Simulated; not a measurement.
# CaSi2 (P-3m1): phonons along a line and the smearing

Aim: see how the phonons of CaSi2 (P-3m1) along the first symmetry line respond to the electronic smearing. The first relaxation steps of the session are not shown, so no cell shown is the starting entry, unless a step says so.

Program: an electronic-structure code. Level of theory: DFT PBEsol, scalar-relativistic, plane waves, PAW. Results are calculated unless marked as measured.

This is a report of a sequence of runs, with most program output left out.

**1. The cell after earlier relaxation steps**

The structure is trigonal, space group P-3m1 (No. 164). The conventional cell has a = 3.876 Å, b = 3.876 Å, c = 4.791 Å, α = 90.00°, β = 90.00°, γ = 120.00°. Ca has 12 Si at 2.99 to 3.59 Å nearest. Nearest to Si lie 3 Si at 2.38 Å and 6 Ca at 2.99 to 3.59 Å. Farther neighbours are not listed.

**2. Tight relaxation**

Phonons are second derivatives about the minimum, so the remaining forces must be small: the thresholds are tightened. Earlier relaxation steps are not shown.

File input.yaml:

```yaml
crystal:
  lattice:
    - [3.8762508997, 0.0, 0.0]
    - [-1.9381254498, 3.3569317506, 0.0]
    - [0.0, 0.0, 4.7911724619]
  atoms:
    - { symbol: Ca, position: [0.0, 0.0, 0.0] }
    - { symbol: Si, position: [0.3333333333, 0.6666666667, 0.4149805636] }
    - { symbol: Si, position: [0.6666666667, 0.3333333333, 0.5850194364] }
kpoints:
  mp_grid: { grid: [9, 9, 6] }
hamiltonian:
  xc: pbesol
scf:
  occupations: { method: methfessel_paxton, width: 0.2 }
output:
  forces: true
  stress: true
  eigenvalues: true
relax:
  adjacent_minimum: "off"
  f_tol: 0.001
  max_steps: 60
  cell: { stress_tol: 0.01 }
```

On the command line:

```
dft run input.yaml --threads 4 --pin off --max-ram 8192MiB --backend cpu --events-out ev --progress --plain --runs-dir out
```

Run time: 2.2 s. Hardware: 4 threads of Arm Neoverse V2, shared host; peak memory 0.37 GiB; 7.8 s of CPU time.

Little changed from the start: no atom moved by 0.005 Å and no cell edge by 0.1 %.

Numbers from this step:

```yaml
pressure: 0.005187 GPa
volume_per_atom: 20.78 Å³
metallic_on_mesh: yes
gap_on_the_k_mesh: 0 eV
```

The largest force is now 7.9e-4 eV/Å and the largest stress component 0.0071 GPa, small enough for phonons.

**3. Phonons along a line: Fermi–Dirac smearing of 0.1 eV**

The smearing blurs the Fermi surface that screens the phonons; a Fermi–Dirac width is an electronic temperature.

File input.yaml:

```yaml
crystal:
  lattice:
    - [3.8759938627, 0.0, 0.0]
    - [-1.9379969313, 3.35670915, 0.0]
    - [0.0, 0.0, 4.7926089895]
  atoms:
    - { symbol: Ca, position: [0.0, 0.0, 0.0] }
    - { symbol: Si, position: [0.3333333333, 0.6666666667, 0.4149587504] }
    - { symbol: Si, position: [0.6666666667, 0.3333333333, 0.5850412496] }
kpoints:
  mp_grid: { grid: [12, 12, 9] }
hamiltonian:
  xc: pbesol
scf:
  occupations: { method: fermi_dirac, width: 0.1 }
output:
  eigenvalues: true
phonons:
  method: dfpt
  qpoints:
    - [0, 0, 0]
    - [0.083333333, 0.0, 0.0]
    - [0.166666667, 0.0, 0.0]
    - [0.25, 0.0, 0.0]
    - [0.333333333, 0.0, 0.0]
    - [0.416666667, 0.0, 0.0]
    - [0.5, 0.0, 0.0]
```

It took 5.3 min on 4 threads; peak memory 2.5 GiB.

Each wavevector solved by linear response. The frequency by |q| along the line; 7 of 9 lines:

```
|q| along the line (Å⁻¹)  mode 1 (cm⁻¹)  mode 2 (cm⁻¹)  mode 3 (cm⁻¹)  mode 4 (cm⁻¹)  mode 5 (cm⁻¹)  mode 6 (cm⁻¹)  mode 7 (cm⁻¹)
                   0.000              0              0              0            187            187            219            292
                   0.156           31.7           33.3           62.4            185            187            216            294
                   0.312           62.5           67.8            120            180            186            211            299
                   0.468           90.8           96.2            157            181            183            207            308
                   0.624            116            119            145            176            194            216            324
                   0.780            130            137            140            167            184            236            349
                   0.936            124            150            153            157            174            243            374
```

**4. Phonons along a line: Fermi–Dirac smearing of 0.25 eV**

Changes to input.yaml since step 3:

```diff
@@ -14,3 +14,3 @@
 scf:
-  occupations: { method: fermi_dirac, width: 0.1 }
+  occupations: { method: fermi_dirac, width: 0.25 }
 output:
```

Wider smearing eases the sum over k-points of a metal but moves the result away from its zero-temperature value.

The job ended after 6.5 min (4 threads; peak memory 3 GiB; 25 min of CPU time).

Each wavevector solved by linear response. Table of frequency by |q| along the line; 7 of 9 lines:

```csv
|q| along the line (Å⁻¹),mode 1 (cm⁻¹),mode 2 (cm⁻¹),mode 3 (cm⁻¹),mode 4 (cm⁻¹),mode 5 (cm⁻¹),mode 6 (cm⁻¹),mode 7 (cm⁻¹)
0.000,0,0,0,187,187,218,287
0.156,30.8,32.9,61.5,185,187,215,288
0.312,60.8,66.0,119,179,185,210,292
0.468,88.9,94.5,155,177,182,205,303
0.624,115,117,142,174,193,212,321
0.780,127,135,137,164,183,232,345
0.936,120,148,150,154,174,238,367
```

Against step 3 (now smearing width 0.25 eV), the free energy moves by -20.3 meV an atom.

**5. Phonons along a line: Fermi–Dirac smearing of 0.04 eV**

Changes to input.yaml since step 4:

```diff
@@ -14,3 +14,3 @@
 scf:
-  occupations: { method: fermi_dirac, width: 0.25 }
+  occupations: { method: fermi_dirac, width: 0.04 }
 output:
```

Narrower smearing comes nearer the zero-temperature value but asks more of the mesh.

Wall time 5.1 min (4 threads); peak memory 2.4 GiB; 20 min of CPU time.

Each wavevector solved by linear response. The frequency by |q| along the line; 7 of 9 lines:

| \|q\| along the line (Å⁻¹) | mode 1 (cm⁻¹) | mode 2 (cm⁻¹) | mode 3 (cm⁻¹) | mode 4 (cm⁻¹) | mode 5 (cm⁻¹) | mode 6 (cm⁻¹) | mode 7 (cm⁻¹) |
| --- | --- | --- | --- | --- | --- | --- | --- |
| 0.000 | 0 | 0 | 0 | 187 | 187 | 219 | 294 |
| 0.156 | 32.0 | 33.2 | 62.6 | 184 | 187 | 216 | 298 |
| 0.312 | 63.0 | 68.2 | 121 | 180 | 186 | 211 | 301 |
| 0.468 | 91.0 | 96.4 | 158 | 182 | 183 | 207 | 310 |
| 0.624 | 116 | 119 | 145 | 177 | 194 | 216 | 325 |
| 0.780 | 130 | 137 | 140 | 167 | 184 | 237 | 351 |
| 0.936 | 124 | 150 | 154 | 157 | 171 | 244 | 375 |

Against step 3 (now smearing width 0.04 eV), the free energy moves by +2.8 meV an atom.

**6. Wavevectors along a line: Methfessel–Paxton smearing of 0.2 eV**

The smearing blurs the Fermi surface that screens the phonons; a Methfessel–Paxton width blurs it less than a thermal one.

Changes to input.yaml since step 5:

```diff
@@ -14,3 +14,3 @@
 scf:
-  occupations: { method: fermi_dirac, width: 0.04 }
+  occupations: { method: methfessel_paxton, width: 0.2 }
 output:
```

It took 5.3 min on 4 threads; peak memory 2.5 GiB; 21 min of CPU time.

Each wavevector solved by linear response. Frequency against |q| along the line; 7 of 9 lines:

```
|q| along the line (Å⁻¹)  mode 1 (cm⁻¹)  mode 2 (cm⁻¹)  mode 3 (cm⁻¹)  mode 4 (cm⁻¹)  mode 5 (cm⁻¹)  mode 6 (cm⁻¹)  mode 7 (cm⁻¹)
                   0.000              0              0              0            187            187            219            297
                   0.156           32.0           33.3           62.8            184            187            216            299
                   0.312           63.0           68.3            121            180            186            211            302
                   0.468           91.1           96.5            158            182            183            207            310
                   0.624            116            119            145            177            194            217            325
                   0.780            130            137            140            167            184            237            351
                   0.936            124            150            154            158            173            244            376
```

Against step 3 (now occupations Methfessel-Paxton and smearing width 0.2 eV), the free energy moves by +3.4 meV an atom.

**7. Smearing and the soft branch**

Table of lowest frequency by |q| along the line:

```csv
|q| along the line (Å⁻¹),"fermi dirac 0.1 eV, k 12x12x9 (cm⁻¹)","fermi dirac 0.25 eV, k 12x12x9 (cm⁻¹)","fermi dirac 0.04 eV, k 12x12x9 (cm⁻¹)","methfessel paxton 0.2 eV, k 12x12x9 (cm⁻¹)"
0.000,0,0,0,0
0.156,31.7,30.8,32.0,32.0
0.312,62.5,60.8,63.0,63.0
0.468,90.8,88.9,91.0,91.1
0.624,116,115,116,116
0.780,130,127,130,130
0.936,124,120,124,124
```

**8. What came out**

```yaml
phonon_run_of_the_rows_without_a_label_of_their_own: PBEsol, k 12×12×9
lowest_branch_at_the_last_solved_point_fermi_dirac_0p1_ev: 124 cm⁻¹ at |q| = 0.936 Å⁻¹
lowest_branch_at_the_last_solved_point_fermi_dirac_0p25_ev: 120 cm⁻¹ at |q| = 0.936 Å⁻¹
lowest_branch_at_the_last_solved_point_fermi_dirac_0p04_ev: 124 cm⁻¹ at |q| = 0.936 Å⁻¹
lowest_branch_at_the_last_solved_point_methfessel_paxton_0p2_ev: 124 cm⁻¹ at |q| = 0.936 Å⁻¹
```

No branch softens by more than 4 % of the top frequency as the smearing narrows, so no anomaly that hangs on the smearing shows at these points. The line holds 7 wavevectors, so a narrow dip between them would be missed. Between Fermi–Dirac 0.25 eV and Fermi–Dirac 0.04 eV the largest change, with modes counted by rank of frequency, is in mode 7 at |q| = 0.156 Å⁻¹, from 288 to 298 cm⁻¹. Where branches cross, a count by rank can hide a softening. At the narrowest width the k mesh may not resolve the Fermi surface, so part of the change can be mesh noise.

[Logs are printed without paths, hosts, clocks, repeated set-up lines and the standing remarks that a program may print on its own settings, such as how far it seeks lower states.]

[Hosts, paths, dates, database ids (printed as entryN), source tags and the programs' standing remarks are cut or masked in the printed files.]
